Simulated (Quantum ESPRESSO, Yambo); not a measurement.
An input for Yambo 5.3.0 (SnS2 (Berndtite-2T)):

```
optics
chi
dipoles
Chimod= "HARTREE"
% QpntsRXd
 1 | 4 |
%
% BndsRnXd
 1 | 79 |
%
NGsBlkXd= 3 Ry
% EnRngeXd
 0 | 30 | eV
%
% DmRngeXd
 0.2 | 0.2 | eV
%
ETStpsXd= 301
% LongDrXd
 1 | 0 | 0 |
%
```

The database entry behind the starting cell differs from later determinations by our own check (c about 0.5 % short), so it need not match the best structure at ambient conditions.

```sh
OMP_NUM_THREADS=1 mpirun -n 8 yambo -F optics1.in -J optics1 -C optics1 > optics1.log
```

The stored states that it reads are on a 9×9×6 mesh. The structure is trigonal, space group P-3m1 (No. 164). The conventional cell has a = 3.639 Å, b = 3.639 Å, c = 5.868 Å, α = 90.00°, β = 90.00°, γ = 120.00°. Sn has 6 S at 2.56 Å nearest. Nearest to S lie 3 Sn at 2.56 Å. Farther neighbours and most contacts between anions are not listed.

**Question.** How long will it take on 8 MPI ranks of Arm Neoverse V1, shared host, and how much memory?

It took 1.8 min; on shared hardware allow 54 s to 3.6 min. Peak host memory was 6.2 GiB.

[Paths, hosts, dates, memory and timing lines, banners, echoed tables and standing remarks are left out of the program output.]

[Logs are printed without paths, hosts, clocks, repeated set-up lines and the standing remarks that a program may print on its own settings, such as how far it seeks lower states.]

[Runs of the session that timed out or met a known fault of the program may be left out.]

[Hosts, paths, dates, database ids (printed as entryN), source tags and the programs' standing remarks are cut or masked in the printed files.]

[This study's Quantum ESPRESSO runs used version 7.5.]
